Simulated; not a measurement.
**A frame of liquid Na2CO3 from 1100 K (174 atoms): where an added charge goes**

Does an extra electron or hole in a frame of liquid Na2CO3 from 1100 K (174 atoms) stay spread out, or do the atoms trap it?

Program: an electronic-structure code. Level of theory: Kohn-Sham DFT, PBEsol, PAW (set soft_2), plane waves. Results are calculated unless marked as measured.

## (1) The structure

The cell holds 174 atoms: 29 C, 87 O and 58 Na. Cell: a = 13.697 Å, b = 13.697 Å, c = 13.697 Å, α = 90.0°, β = 90.0°, γ = 90.0°. 58 Na+, 29 CO3 2- placed at random, at 1.99 g/cm³; overlaps pushed apart, then 10 ps at 1500 K with harmonic planar carbonate ions with charges +1 on C and -1 on O; Joung-Cheatham ions (J. Phys. Chem. B 112, 9020 (2008)); charges of ions scaled by 0.8. Snapshot after 20 ps at 1100 K and fixed volume. The starting density is a measured one.

Limits known from the start: The starting topology of bonds comes from the classical model, and needn't be the one that DFT or experiment would give. Only the Γ point is sampled, in a cell whose shortest periodic width is 14 Å. The liquid is relaxed first, so the results are those of a frozen frame at zero temperature.

## (2) Single point at the start

The forces at the start show how far the geometry lies from a minimum of this functional.

Input file input.yaml:

```yaml
crystal:
  lattice:
    - [13.69749, 0.0, 0.0]
    - [0.0, 13.69749, 0.0]
    - [0.0, 0.0, 13.69749]
  atoms:
    - { symbol: C, position: [0.2825, 0.21528, 0.88177] }
    - { symbol: O, position: [0.21869, 0.27806, 0.86024] }
    - { symbol: O, position: [0.25829, 0.14643, 0.93942] }
    - { symbol: O, position: [0.37326, 0.2223, 0.84658] }
    - { symbol: C, position: [0.70584, 0.29679, 0.52816] }
    - { symbol: O, position: [0.76314, 0.28848, 0.45488] }
    - { symbol: O, position: [0.74821, 0.31032, 0.60997] }
    - { symbol: O, position: [0.61168, 0.31981, 0.52471] }
    - { symbol: C, position: [0.33426, 0.50231, 0.98039] }
    - { symbol: O, position: [0.3749, 0.43167, 0.02285] }
    - { symbol: O, position: [0.31194, 0.48636, 0.88638] }
    - { symbol: O, position: [0.30862, 0.57478, 0.02605] }
    - { symbol: C, position: [0.47647, 0.84791, 0.61569] }
    - { symbol: O, position: [0.49021, 0.75583, 0.62483] }
    - { symbol: O, position: [0.40853, 0.88036, 0.56149] }
    - { symbol: O, position: [0.54597, 0.89331, 0.64668] }
    - { symbol: C, position: [0.96063, 0.66217, 0.23973] }
    - { symbol: O, position: [0.04564, 0.6304, 0.21346] }
    - { symbol: O, position: [0.95947, 0.69742, 0.31994] }
    - { symbol: O, position: [0.89294, 0.68188, 0.17953] }
    - { symbol: C, position: [0.07845, 0.37486, 0.55929] }
    - { symbol: O, position: [0.10282, 0.31506, 0.49767] }
    - { symbol: O, position: [0.12658, 0.42649, 0.61603] }
    - { symbol: O, position: [0.98531, 0.38837, 0.57522] }
    - { symbol: C, position: [0.42351, 0.48608, 0.618] }
    - { symbol: O, position: [0.49353, 0.51802, 0.56039] }
    - { symbol: O, position: [0.3415, 0.46054, 0.57652] }
    - { symbol: O, position: [0.43351, 0.49846, 0.70781] }
    - { symbol: C, position: [0.61558, 0.28648, 0.05588] }
    - { symbol: O, position: [0.52172, 0.26757, 0.04517] }
    - { symbol: O, position: [0.64439, 0.22872, 0.13076] }
    - { symbol: O, position: [0.65722, 0.28096, 0.96863] }
    [... 136 atom lines left out ...]
    - { symbol: Na, position: [0.95949, 0.99422, 0.6847] }
    - { symbol: Na, position: [0.48184, 0.23383, 0.50985] }
    - { symbol: Na, position: [0.18087, 0.4082, 0.96669] }
    - { symbol: Na, position: [0.70376, 0.81901, 0.61055] }
    - { symbol: Na, position: [0.75911, 0.08534, 0.14745] }
    - { symbol: Na, position: [0.40102, 0.69883, 0.4965] }
kpoints:
  mp_grid: { grid: [1, 1, 1] }
hamiltonian:
  xc: pbesol
scf:
  occupations: { method: fermi_dirac, width: 0.05 }
output:
  forces: true
```

On the command line:

```sh
$ dft run input.yaml --threads 4 --pin off --max-ram 15872MiB --backend cpu --events-out ev --progress --plain --runs-dir out
```

Numbers of over 12 decimals in the logs are rounded to 6 here.

Output:

```text
[...]
Pseudopotentials: kind: paw
Pseudopotential: C, paw, valence charge 4, recommended cutoff 420 eV (normal), C.paw
Pseudopotential: O, paw, valence charge 6, recommended cutoff 420 eV (normal), O.paw
Pseudopotential: Na, paw, valence charge 9, recommended cutoff 420 eV (normal), Na.paw
[...]
Crystal: 174 atoms, lattice volume = 2569.940 Å³
Basis set: ecut = 420 eV, 50181 PW (Γ), exchange–correlation on 192×192×192 points (8 copies of the dense FFT grid, shifted against one another)
Bands: 754, of which v1, the nominal top of the filled ones, is band 580 counted from 1 (579 counted from 0)
Symmetry: 1 space group operations
Space group: P1 (ITA 1), of the structure as read, at distance tolerance 1.4e-4 Å
k-points: 1
[...]
Initial density: superposition of atomic densities (neutral atoms: chi_scale 0, normalization atom), corrected by the library's trained network
Initial wavefunctions: pseudopotential atomic-orbital guess
[...]
SCF iter   1: F=—  HF=-141586.338778 eV  |F-HF|=—  |Δ(HF+E_count)|=         —  Δρ=7.65e-3  dr2=1.27e0  ethr=1.77e-3  ⟨swp⟩=5.0  Hψ=2824  notcnv=0  defer=157
preconditioner: auto → Resta (q_TF=auto, 2.390 Å⁻¹)  ε∞=2.4  [insulator: Δε(μ)=1.363 eV  Ē_g=19.892 eV  σ=0.050 eV  W_gap=1.00  n_scr=618 (ndim 8)  ℏωp=23.7 eV  f_vac=0.258  D(μ)=0.00/eV (n_scr^D=0)  ε∞_Penn≈2.4]
SCF iter   2: F=—  HF=-141586.024475 eV  |F-HF|=—  |Δ(HF+E_count)|=   3.14e-1  Δρ=2.07e-3  dr2=1.63e-1  ethr=1.09e-4  ⟨swp⟩=2.0  Hψ=1195  notcnv=0  defer=166
SCF iter   3: F=—  HF=-141586.018947 eV  |F-HF|=—  |Δ(HF+E_count)|=   5.53e-3  Δρ=9.64e-4  dr2=5.50e-2  ethr=1.41e-5  ⟨swp⟩=2.0  Hψ=911  notcnv=0  defer=85
automatic band count: iteration 3 solves 673 bands in place of 754: the levels show a gap, and the empty bands left out lie too high to hold charge; the band table lists the bands solved (type scf.n_extra_bands for more)
SCF iter   4: F=—  HF=-141586.027610 eV  |F-HF|=—  |Δ(HF+E_count)|=   8.66e-3  Δρ=5.92e-4  dr2=1.19e-2  ethr=4.74e-6  ⟨swp⟩=2.0  Hψ=1114  notcnv=0  defer=85
SCF iter   5: F=—  HF=-141586.029829 eV  |F-HF|=—  |Δ(HF+E_count)|=   2.22e-3  Δρ=3.53e-4  dr2=3.16e-3  ethr=1.02e-6  ⟨swp⟩=3.0  Hψ=1104  notcnv=0  defer=85
[...]
SCF iter  11: F=—  HF=-141586.031858 eV  |F-HF|=—  |Δ(HF+E_count)|=   8.04e-7  Δρ=2.00e-6  dr2=1.11e-7  ethr=6.09e-11  ⟨swp⟩=3.0  Hψ=1208  notcnv=0  defer=85
SCF iter  12: F=-141586.031858 eV  HF=-141586.031858 eV  |F-HF|=2.22e-8  |Δ(HF+E_count)|=   1.20e-7  Δρ=9.33e-7  dr2=2.24e-8  ethr=8.62e-12  ⟨swp⟩=4.0  Hψ=2084  notcnv=0
SCF 1 converged in 12 iterations: F = -141586.031858 eV  dr2 = 2.24e-8
[...]
SCF converged after 12 iterations
Free energy (F): -141586.031858 eV
Harris-Foulkes:  -141586.031858 eV  (|F-HF|=2.22e-8)
Internal energy: -141586.031678 eV  (E = F + TS)
E sigma→0 (E₀):  -141586.031768 eV
Entropy (-TS):   -0.000180 eV (-0.001 meV/atom)
Fermi energy:    3.947594 eV
--- Per-component energies (eV) ---
[...]
Σ components = -141586.031858   (vs F -141586.031858, Δ=0.00e0)
--- Forces (eV/Å), atoms counted from 1 ---
  atom   1  C      2.75407057    -0.26447202    -0.49637555
  atom   2  O     -1.15068268     1.43753304    -1.02864409
  atom   3  O     -0.08286125    -1.57425478     0.85887190
  atom   4  O     -2.00431565    -0.19877506     1.07730224
[...]
atom 174  Na     0.04887008    -0.34825734    -0.18455146
  max |Σ_I F_I| component: 1.10e-4 eV/Å
```

Wall time 70 s (4 threads of Arm Neoverse V1, shared host); peak memory 4.4 GiB; 4.6 min of CPU time.

In the SCF lines HF is the Harris–Foulkes energy and dr2 the Hartree energy of the density residual, in eV; the loop may stop once dr2 is under the threshold and the program's other checks hold. Hψ counts applications of the Hamiltonian.

The r.m.s. force at the start is 2.3 eV/Å.

## (3) Relaxation

With the cell held, the atoms are moved downhill towards a nearby minimum.

Input file input.yaml:

```yaml
crystal:
  lattice:
    - [13.69749, 0.0, 0.0]
    - [0.0, 13.69749, 0.0]
    - [0.0, 0.0, 13.69749]
  atoms:
    [... the 174 atom lines of step 2 ...]
kpoints:
  mp_grid: { grid: [1, 1, 1] }
hamiltonian:
  xc: pbesol
scf:
  occupations: { method: fermi_dirac, width: 0.05 }
output:
  forces: true
relax:
  f_tol: 0.06
  max_steps: 150
```

Output:

```text
[...]
Crystal: 174 atoms, lattice volume = 2569.940 Å³
Basis set: ecut = 420 eV, 50181 PW (Γ), exchange–correlation on 192×192×192 points (8 copies of the dense FFT grid, shifted against one another)
Bands: 754, of which v1, the nominal top of the filled ones, is band 580 counted from 1 (579 counted from 0)
Symmetry: 1 space group operations
[...]
k-points: 1
[...]
SCF iter   1: F=—  HF=-141586.338778 eV  |F-HF|=—  |Δ(HF+E_count)|=         —  Δρ=7.65e-3  dr2=1.27e0  ethr=1.77e-3  ⟨swp⟩=5.0  Hψ=2824  notcnv=0  defer=157
[...]
SCF iter   8: F=-141586.031852 eV  HF=-141586.031836 eV  |F-HF|=1.60e-5  |Δ(HF+E_count)|=   3.87e-5  Δρ=1.74e-5  dr2=1.00e-5  ethr=7.76e-9  ⟨swp⟩=2.0  Hψ=2372  notcnv=0
SCF 1 converged in 8 iterations: F = -141586.031852 eV  dr2 = 1.00e-5
[...]
relax step   1: F+E_penalty+E_count = -141586.03185243 eV  Δ(F+E_penalty+E_count) = +0.000e0 eV  max|allowed force component| = 1.206e1 eV/Å  Δτ_max = 0.0000 Å  (8 SCF iters, dr2 threshold 9.00e-5 eV, accepted)
[...]
relax step   2: F+E_penalty+E_count = -141604.92560873 eV  Δ(F+E_penalty+E_count) = -1.889e1 eV  max|allowed force component| = 3.506e0 eV/Å  Δτ_max = 0.1949 Å  (8 SCF iters, dr2 threshold 1.00e-4 eV, accepted)
[...]
relax step   3: F+E_penalty+E_count = -141610.19754526 eV  Δ(F+E_penalty+E_count) = -5.272e0 eV  max|allowed force component| = 2.266e0 eV/Å  Δτ_max = 0.1947 Å  (7 SCF iters, dr2 threshold 1.00e-4 eV, accepted)
relax step   4: F+E_penalty+E_count = -141613.94518406 eV  Δ(F+E_penalty+E_count) = -3.748e0 eV  max|allowed force component| = 2.108e0 eV/Å  Δτ_max = 0.1948 Å  (8 SCF iters, dr2 threshold 1.00e-4 eV, accepted)
relax step   5: F+E_penalty+E_count = -141616.44000346 eV  Δ(F+E_penalty+E_count) = -2.495e0 eV  max|allowed force component| = 1.173e0 eV/Å  Δτ_max = 0.1950 Å  (7 SCF iters, dr2 threshold 1.00e-4 eV, accepted)
relax step   6: F+E_penalty+E_count = -141618.19386579 eV  Δ(F+E_penalty+E_count) = -1.754e0 eV  max|allowed force component| = 8.518e-1 eV/Å  Δτ_max = 0.2000 Å  (7 SCF iters, dr2 threshold 1.00e-4 eV, accepted)
relax step   7: F+E_penalty+E_count = -141619.37977728 eV  Δ(F+E_penalty+E_count) = -1.186e0 eV  max|allowed force component| = 5.132e-1 eV/Å  Δτ_max = 0.1995 Å  (7 SCF iters, dr2 threshold 1.00e-4 eV, accepted)
relax step   8: F+E_penalty+E_count = -141620.10460595 eV  Δ(F+E_penalty+E_count) = -7.248e-1 eV  max|allowed force component| = 5.327e-1 eV/Å  Δτ_max = 0.2000 Å  (7 SCF iters, dr2 threshold 9.56e-5 eV, accepted)
relax step   9: F+E_penalty+E_count = -141620.76730435 eV  Δ(F+E_penalty+E_count) = -6.627e-1 eV  max|allowed force component| = 6.482e-1 eV/Å  Δτ_max = 0.1948 Å  (7 SCF iters, dr2 threshold 1.00e-4 eV, accepted)
relax step  10: F+E_penalty+E_count = -141621.28074287 eV  Δ(F+E_penalty+E_count) = -5.134e-1 eV  max|allowed force component| = 9.589e-1 eV/Å  Δτ_max = 0.1950 Å  (7 SCF iters, dr2 threshold 1.00e-4 eV, accepted)
relax step  11: F+E_penalty+E_count = -141621.87879357 eV  Δ(F+E_penalty+E_count) = -5.981e-1 eV  max|allowed force component| = 9.333e-1 eV/Å  Δτ_max = 0.2000 Å  (7 SCF iters, dr2 threshold 1.00e-4 eV, accepted)
relax step  12: F+E_penalty+E_count = -141622.37766573 eV  Δ(F+E_penalty+E_count) = -4.989e-1 eV  max|allowed force component| = 5.917e-1 eV/Å  Δτ_max = 0.1958 Å  (7 SCF iters, dr2 threshold 1.00e-4 eV, accepted)
relax step  13: F+E_penalty+E_count = -141622.66672614 eV  Δ(F+E_penalty+E_count) = -2.891e-1 eV  max|allowed force component| = 5.900e-1 eV/Å  Δτ_max = 0.2000 Å  (7 SCF iters, dr2 threshold 1.00e-4 eV, accepted)
relax step  14: F+E_penalty+E_count = -141622.96932252 eV  Δ(F+E_penalty+E_count) = -3.026e-1 eV  max|allowed force component| = 2.957e-1 eV/Å  Δτ_max = 0.1955 Å  (7 SCF iters, dr2 threshold 1.00e-4 eV, accepted)
relax step  15: F+E_penalty+E_count = -141623.19824880 eV  Δ(F+E_penalty+E_count) = -2.289e-1 eV  max|allowed force component| = 2.509e-1 eV/Å  Δτ_max = 0.2000 Å  (7 SCF iters, dr2 threshold 2.19e-5 eV, accepted)
relax step  16: F+E_penalty+E_count = -141623.41041301 eV  Δ(F+E_penalty+E_count) = -2.122e-1 eV  max|allowed force component| = 2.488e-1 eV/Å  Δτ_max = 0.1950 Å  (7 SCF iters, dr2 threshold 1.58e-5 eV, accepted)
relax step  17: F+E_penalty+E_count = -141623.51573933 eV  Δ(F+E_penalty+E_count) = -1.053e-1 eV  max|allowed force component| = 9.813e-1 eV/Å  Δτ_max = 0.1993 Å  (7 SCF iters, dr2 threshold 4.46e-5 eV, accepted)
relax step  18: F+E_penalty+E_count = -141623.88136759 eV  Δ(F+E_penalty+E_count) = -3.656e-1 eV  max|allowed force component| = 3.007e-1 eV/Å  Δτ_max = 0.2000 Å  (7 SCF iters, dr2 threshold 1.00e-4 eV, accepted)
relax step  19: F+E_penalty+E_count = -141624.13887126 eV  Δ(F+E_penalty+E_count) = -2.575e-1 eV  max|allowed force component| = 2.972e-1 eV/Å  Δτ_max = 0.1980 Å  (8 SCF iters, dr2 threshold 8.49e-6 eV, accepted)
relax step  20: F+E_penalty+E_count = -141624.32293362 eV  Δ(F+E_penalty+E_count) = -1.841e-1 eV  max|allowed force component| = 5.122e-1 eV/Å  Δτ_max = 0.1951 Å  (8 SCF iters, dr2 threshold 8.29e-6 eV, accepted)
relax step  21: F+E_penalty+E_count = -141624.40805292 eV  Δ(F+E_penalty+E_count) = -8.512e-2 eV  max|allowed force component| = 8.821e-1 eV/Å  Δτ_max = 0.1975 Å  (7 SCF iters, dr2 threshold 1.00e-4 eV, accepted)
relax step  22: F+E_penalty+E_count = -141624.69781319 eV  Δ(F+E_penalty+E_count) = -2.898e-1 eV  max|allowed force component| = 4.134e-1 eV/Å  Δτ_max = 0.2000 Å  (7 SCF iters, dr2 threshold 1.00e-4 eV, accepted)
relax step  23: F+E_penalty+E_count = -141624.85238110 eV  Δ(F+E_penalty+E_count) = -1.546e-1 eV  max|allowed force component| = 2.313e-1 eV/Å  Δτ_max = 0.2000 Å  (7 SCF iters, dr2 threshold 3.75e-5 eV, accepted)
relax step  24: F+E_penalty+E_count = -141624.95969334 eV  Δ(F+E_penalty+E_count) = -1.073e-1 eV  max|allowed force component| = 3.611e-1 eV/Å  Δτ_max = 0.1997 Å  (7 SCF iters, dr2 threshold 1.17e-5 eV, accepted)
[...]
relax step  28: F+E_penalty+E_count = -141625.28005721 eV  Δ(F+E_penalty+E_count) = -2.960e-2 eV  max|allowed force component| = 8.815e-2 eV/Å  Δτ_max = 0.2000 Å  (10 SCF iters, accepted)
relax step  29: F+E_penalty+E_count = -141625.29123422 eV  Δ(F+E_penalty+E_count) = -1.118e-2 eV  max|allowed force component| = 1.346e-1 eV/Å  Δτ_max = 0.1950 Å  (10 SCF iters, accepted)
[...]
relax step  33: F+E_penalty+E_count = -141625.41252154 eV  Δ(F+E_penalty+E_count) = -5.689e-2 eV  max|allowed force component| = 1.485e-1 eV/Å  Δτ_max = 0.2000 Å  (6 SCF iters, dr2 threshold 1.00e-4 eV, accepted)
relax step  34: F+E_penalty+E_count = -141625.45257091 eV  Δ(F+E_penalty+E_count) = -4.005e-2 eV  max|allowed force component| = 1.485e-1 eV/Å  Δτ_max = 0.1952 Å  (9 SCF iters, accepted)
relax step  35: F+E_penalty+E_count = -141625.46002005 eV  Δ(F+E_penalty+E_count) = -7.449e-3 eV  max|allowed force component| = 3.494e-1 eV/Å  Δτ_max = 0.1908 Å  (9 SCF iters, accepted)
relax step  36: F+E_penalty+E_count = -141625.53706690 eV  Δ(F+E_penalty+E_count) = -7.705e-2 eV  max|allowed force component| = 1.046e-1 eV/Å  Δτ_max = 0.2000 Å  (6 SCF iters, dr2 threshold 1.00e-4 eV, accepted)
relax step  37: F+E_penalty+E_count = -141625.56115609 eV  Δ(F+E_penalty+E_count) = -2.409e-2 eV  max|allowed force component| = 6.692e-2 eV/Å  Δτ_max = 0.2000 Å  (9 SCF iters, accepted)
relax step  38: F+E_penalty+E_count = -141625.56900842 eV  Δ(F+E_penalty+E_count) = -7.852e-3 eV  max|allowed force component| = 2.856e-1 eV/Å  Δτ_max = 0.1952 Å  (9 SCF iters, accepted)
relax step  39: F+E_penalty+E_count = -141625.57695779 eV  Δ(F+E_penalty+E_count) = -7.949e-3 eV  max|allowed force component| = 2.646e-1 eV/Å  Δτ_max = 0.0961 Å  (5 SCF iters, dr2 threshold 3.34e-5 eV, accepted)
relax step  40: F+E_penalty+E_count = -141625.59029416 eV  Δ(F+E_penalty+E_count) = -1.334e-2 eV  max|allowed force component| = 2.406e-1 eV/Å  Δτ_max = 0.1527 Å  (6 SCF iters, dr2 threshold 6.01e-5 eV, accepted)
relax step  41: F+E_penalty+E_count = -141625.61196986 eV  Δ(F+E_penalty+E_count) = -2.168e-2 eV  max|allowed force component| = 2.764e-1 eV/Å  Δτ_max = 0.1950 Å  (6 SCF iters, dr2 threshold 4.79e-5 eV, accepted)
relax step  42: F+E_penalty+E_count = -141625.62730318 eV  Δ(F+E_penalty+E_count) = -1.533e-2 eV  max|allowed force component| = 3.791e-1 eV/Å  Δτ_max = 0.1208 Å  (6 SCF iters, dr2 threshold 6.32e-5 eV, accepted)
relax step  43: F+E_penalty+E_count = -141625.68764521 eV  Δ(F+E_penalty+E_count) = -6.034e-2 eV  max|allowed force component| = 1.198e-1 eV/Å  Δτ_max = 0.2000 Å  (7 SCF iters, dr2 threshold 1.00e-4 eV, accepted)
relax step  44: F+E_penalty+E_count = -141625.69928010 eV  Δ(F+E_penalty+E_count) = -1.163e-2 eV  max|allowed force component| = 1.391e-1 eV/Å  Δτ_max = 0.2000 Å  (10 SCF iters, accepted)
relax step  45: F+E_penalty+E_count = -141625.71086105 eV  Δ(F+E_penalty+E_count) = -1.158e-2 eV  max|allowed force component| = 1.598e-1 eV/Å  Δτ_max = 0.0669 Å  (9 SCF iters, accepted)
relax step  46: F+E_penalty+E_count = -141625.72479567 eV  Δ(F+E_penalty+E_count) = -1.393e-2 eV  max|allowed force component| = 2.561e-2 eV/Å  Δτ_max = 0.2000 Å  (7 SCF iters, dr2 threshold 2.55e-5 eV, accepted)
[...]
relax step  47: F+E_penalty+E_count = -141625.72479677 eV  Δ(F+E_penalty+E_count) = -1.105e-6 eV  max|allowed force component| = 2.552e-2 eV/Å  Δτ_max = 0.0000 Å  (4 SCF iters, accepted)
SCF converged after 4 iterations
Free energy (F): -141625.724797 eV
[...]
Internal energy: -141625.724797 eV  (E = F + TS)
E sigma→0 (E₀):  -141625.724797 eV
Fermi energy:    3.724649 eV
[...]
--- Forces (eV/Å), atoms counted from 1 ---
  atom   1  C     -0.00505371    -0.01112406    -0.00182969
  atom   2  O      0.00439430    -0.00187998    -0.00142834
  atom   3  O      0.01035051     0.00776685    -0.00294947
  atom   4  O      0.00704833     0.00349531    -0.00715020
  atom   5  C     -0.01587866     0.00631846    -0.01690756
  atom   6  O     -0.02401192    -0.02348972     0.00670660
  atom   7  O      0.00194663    -0.00413710     0.01242575
  atom   8  O      0.00512272    -0.00625983    -0.01065418
  atom   9  C     -0.01237502    -0.00114325    -0.00126881
  atom  10  O      0.00822818    -0.00219143     0.00213467
  atom  11  O      0.00680661    -0.00142724    -0.00468237
  atom  12  O      0.00735835    -0.00281045    -0.00508308
  atom  13  C      0.00515836     0.00338098    -0.00616900
  atom  14  O     -0.00094076    -0.00438007     0.00018793
[...]
atom 173  Na     0.01474081    -0.00730213     0.00522168
  atom 174  Na    -0.00357243     0.00048272    -0.00030960
  max |Σ_I F_I| component: 2.79e-5 eV/Å
--- Relaxed structure (47 steps of the walk, 47 accepted, 0 SCFs on fresh bases) ---
  F+E_penalty+E_count = -141625.72479677 eV   max|allowed force component| = 2.552e-2 eV/Å
  atoms:
    - { symbol: C, position: [0.285446, 0.213505, 0.844786] }
    - { symbol: O, position: [0.226887, 0.275255, 0.802183] }
    - { symbol: O, position: [0.277540, 0.120797, 0.829701] }
    - { symbol: O, position: [0.354234, 0.246404, 0.901414] }
[...]
- { symbol: Na, position: [0.361922, 0.736680, 0.464463] }
```

It took 39 min on 4 threads; peak memory 4.4 GiB.

The relaxation converged after 47 steps, 39.7 eV below its start, with a largest force component of 0.026 eV/Å.

[end of part 1 of 3]

[Logs are printed without paths, hosts, clocks, repeated set-up lines and the standing remarks that a program may print on its own settings, such as how far it seeks lower states.]

[Hosts, paths, dates, database ids (printed as entryN), source tags and the programs' standing remarks are cut or masked in the printed files.]
